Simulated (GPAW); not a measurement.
# CsNbN2 (Fd-3m): G0W0 with GPAW, start to end, part 2 of 2

Aim: the G0W0 gap of CsNbN2 (Fd-3m) on LDA, step by step.

GPAW 26.7.0; LDA and many-body steps on it, plane waves. Known limits of the many-body steps: not at the basis limit; no spin-orbit coupling; coarse k mesh.

So far. Step 2 (Ground state): The gap is indirect, with the least direct gap 0.012 eV higher. Step 3 (Empty states on the mesh, 2×2×2 mesh, 418 bands): On this mesh the gap is 1.557 eV.

## Step 4: Screening and self-energy, 2×2×2 mesh, 189 bands, screening to 60 eV

G0W0 replaces the xc potential by the self-energy, built once from these orbitals. Only a window of levels is corrected, while the sums run over the empty bands that the input names.

This step: G0W0 on LDA, plane waves, PAW.

run.py

```python
import json
import numpy as np
from gpaw.mpi import world
from gpaw.response.g0w0 import G0W0

gw = G0W0('full.gpw',
    filename='gw',
    kpts=[0, 2],
    bands=(30, 34),
    ecut=60,
    nbands=189,
    integrate_gamma='WS',
    ppa=True)
gw.calculate()
res = {mode: {k: v for k, v in r.items() if k != 'sigma_eskwn'}
       for mode, r in gw.all_results.items()}

if world.rank == 0:
    with open('result.json', 'w') as f:
        json.dump(res, f, default=lambda x: x.tolist())
```

Started as:

```console
> mpirun -n 4 gpaw python run.py
```

Numbers of over 12 decimals in the logs are rounded to 6 here.

Output:

```text
Using integrator: PointIntegrator
FrequencyGridDescriptor(from 0.000+0.000j to 0.000+27.211j eV, 2 points)
Nonperiodic BCs:  [False False False]
Using integrator: PointIntegrator
FrequencyGridDescriptor(from 0.000+0.000j to 0.000+27.211j eV, 2 points)
Nonperiodic BCs:  [False False False]
  ___  _ _ _
 |   || | | |
 | | || | | |
 |__ ||_____|
 |___|

BZ k-points: Symmetries present (total): 24

  [... matrices ...]
8 k-points: 2 x 2 x 2 Monkhorst-Pack grid + [1/4,1/4,1/4]
3 k-points in the irreducible part of the Brillouin zone
       k-points in crystal coordinates                weights
   0:     0.00000000    0.00000000    0.00000000          1/8
   1:     0.50000000    0.50000000    0.00000000          3/8
   2:     0.50000000    0.50000000    0.50000000          4/8

Distributing spins, k-points and bands (1 x 2 x 4) over 4 processes
Number of blocks: 1

Quasi particle states:
k-points (IBZ indices): [0, 2]
Band range: (30, 34)
  [... matrices ...]
Computational parameters:
Plane wave cut-off: 60 eV
Number of bands: 189
Coulomb cutoff: None
Broadening: 0.1 eV

fxc modes: GW
Kernel: RPA
Using Godby-Needs plasmon-pole approximation:
  Fitting energy: i*E0, E0 = 1.000 Hartree
Summing all q:

Calculating screened Coulomb potential
No Coulomb truncation
FrequencyGridDescriptor(from 0.000+0.000j to 0.000+27.211j eV, 2 points)
Removing empty qpoint cache files...

Calculating chi0 body with:
    Ground state adapter containing:
    Number of spins: 1
    Number of kpoints: 8
    Number of irreducible kpoints: 3
    Number of completely occupied states: 32
    Number of partially occupied states: 32
    Occupied states memory: 22.78125 M / cpu

    Linear response parametrization:
    q_c: [0.0, 0.0, 0.0]
    Number of frequency points: 2
    Planewave cutoff: 60.0
    Number of bands: 189
    Number of planewaves: 181
    Broadening (eta): 1e-06
    comm.size: 4
    kncomm.size: 4
    blockcomm.size: 1

    Memory estimate of potentially large arrays:
        chi0_wGG: 0.999786 M / cpu
Integrating chi0 body.

Symmetries of q_c:
    Direct symmetries (Uq -> q): 24
    Indirect symmetries (TUq -> q): 24
In total 48 allowed symmetries.

  [... matrices ...]
3 groups of equivalent kpoints. 62.5% reduction.

Integral kind: response function
Integrating chi0 head and wings.

Symmetries of q_c:
    Direct symmetries (Uq -> q): 24
    Indirect symmetries (TUq -> q): 24
In total 48 allowed symmetries.

  [... matrices ...]
3 groups of equivalent kpoints. 62.5% reduction.

Integral kind: response function wings

Calculating chi0 body with:
    Ground state adapter containing:
    Number of spins: 1
    Number of kpoints: 8
    Number of irreducible kpoints: 3
    Number of completely occupied states: 32
    Number of partially occupied states: 32
    Occupied states memory: 22.78125 M / cpu

    Linear response parametrization:
[... the further q-points ...]

Results:
f:      Occupation numbers
eps:     KS-eigenvalues [eV]
vxc:     KS vxc [eV]
exx:     Exact exchange [eV]
sigma:   Self-energies [eV]
dsigma:  Self-energy derivatives
Z:       Renormalization factors
qp:      QP-energies [eV]

k-point 0 (0): (0.000, 0.000, 0.000)                GW
band       f     eps     vxc     exx   sigma  dsigma       Z      qp
                                                                   GW
  30   1.000   5.087 -16.790 -19.588   3.244  -0.319   0.758   5.425
  31   1.000   5.087 -16.790 -19.588   3.244  -0.319   0.758   5.425
  32   0.000   6.656 -18.282 -12.500  -3.800  -0.259   0.794   8.230
  33   0.000   6.656 -18.282 -12.500  -3.800  -0.259   0.794   8.230

k-point 1 (2): (0.500, 0.500, 0.500)                GW
band       f     eps     vxc     exx   sigma  dsigma       Z      qp
                                                                   GW
  30   1.000   4.203 -16.016 -19.176   3.393  -0.309   0.764   4.381
  31   1.000   5.099 -16.831 -19.632   3.249  -0.319   0.758   5.439
  32   0.000   7.152 -17.416 -11.778  -3.798  -0.253   0.798   8.622
  33   0.000   7.152 -17.416 -11.778  -3.797  -0.253   0.798   8.622
```

The job ended after 31 s (4 MPI ranks of Arm Neoverse V1, shared host; peak memory 2.1 GiB).

Numbers from this step:

* G0W0 gap on the points computed: 2.791 eV
* least direct G0W0 gap on the computed points: 2.805 eV
* Z at the valence top: 0.7580
* Z at the conduction bottom: 0.7942
* starting gap on the mesh: 1.557 eV
* k of the valence top: 0.5, 0.5, 0.5
* k of the conduction bottom: 0, 0, 0

The gap on the mesh goes from 1.56 eV to 2.79 eV, a correction of +1.23 eV.

Limits: finite bands, cutoff and mesh; no spin-orbit coupling; coarse k mesh. v1 is the top filled band, c1 the lowest empty one. Levels before and after the correction, in eV, zero at the valence-band top of each column:

```
           conduction bottom  valence top
Kohn-Sham               1.56         0.00
     G0W0               2.79         0.00
```

```
                         level  energy (eV)
Kohn-Sham              Γ v2-v1       -0.012
Kohn-Sham              Γ c1-c2        1.557
Kohn-Sham     (0.5 0.5 0.5) v2       -0.896
Kohn-Sham     (0.5 0.5 0.5) v1        0.000
Kohn-Sham  (0.5 0.5 0.5) c1-c2        2.054
     G0W0              Γ v2-v1       -0.013
     G0W0              Γ c1-c2        2.791
     G0W0     (0.5 0.5 0.5) v2       -1.058
     G0W0     (0.5 0.5 0.5) v1        0.000
     G0W0  (0.5 0.5 0.5) c1-c2        3.183
```

## Step 5: Where the time went

Times are wall times on 4 MPI ranks of Arm Neoverse V1, shared host, good to a factor of about two.

```
                     step     time  share  memory (GiB)
             ground state  2.4 min   44 %           1.1
 empty states on the mesh  2.6 min   47 %           1.1
screening and self-energy     31 s    9 %           2.1
```

## Step 6: Results

- LDA gap: 1.56 eV, indirect (only 12 meV under the direct gap)
- G0W0 gap on the mesh: 2.79 eV
- GW settings: 2×2×2 mesh, 189 bands, screening to 60 eV, Godby-Needs plasmon pole
- known limits: not at the basis limit; no spin-orbit coupling; coarse k mesh

What this shows: G0W0 moves the gap on the mesh from 1.56 eV to 2.79 eV (+1.23 eV), with Z of 0.76 and 0.79 at the edges. Only 2 of the mesh's irreducible points were corrected, so a valley elsewhere could overtake. Bands and cutoff are finite, so the gap is not at the basis limit. The miss can reach some tenths of an eV and take either sign; the mesh is an error of its own. These stock PAW sets were not made for GW. In the G0W0 run levels were corrected at 2 k points alone, so a gap called «on the mesh» is the least over those, and an edge elsewhere would be missed. The 2×2×2 mesh is coarse for this cell, which bears on the long-range parts of exchange and screening. The many-body steps are scalar-relativistic: spin-orbit coupling is not in them.

[Paths, hosts, dates, memory and timing lines, banners, echoed tables and standing remarks are left out of the program output.]

[Logs are printed without paths, hosts, clocks, repeated set-up lines and the standing remarks that a program may print on its own settings, such as how far it seeks lower states.]

[Runs of the session that timed out or met a known fault of the program may be left out.]

[Hosts, paths, dates, database ids (printed as entryN), source tags and the programs' standing remarks are cut or masked in the printed files.]
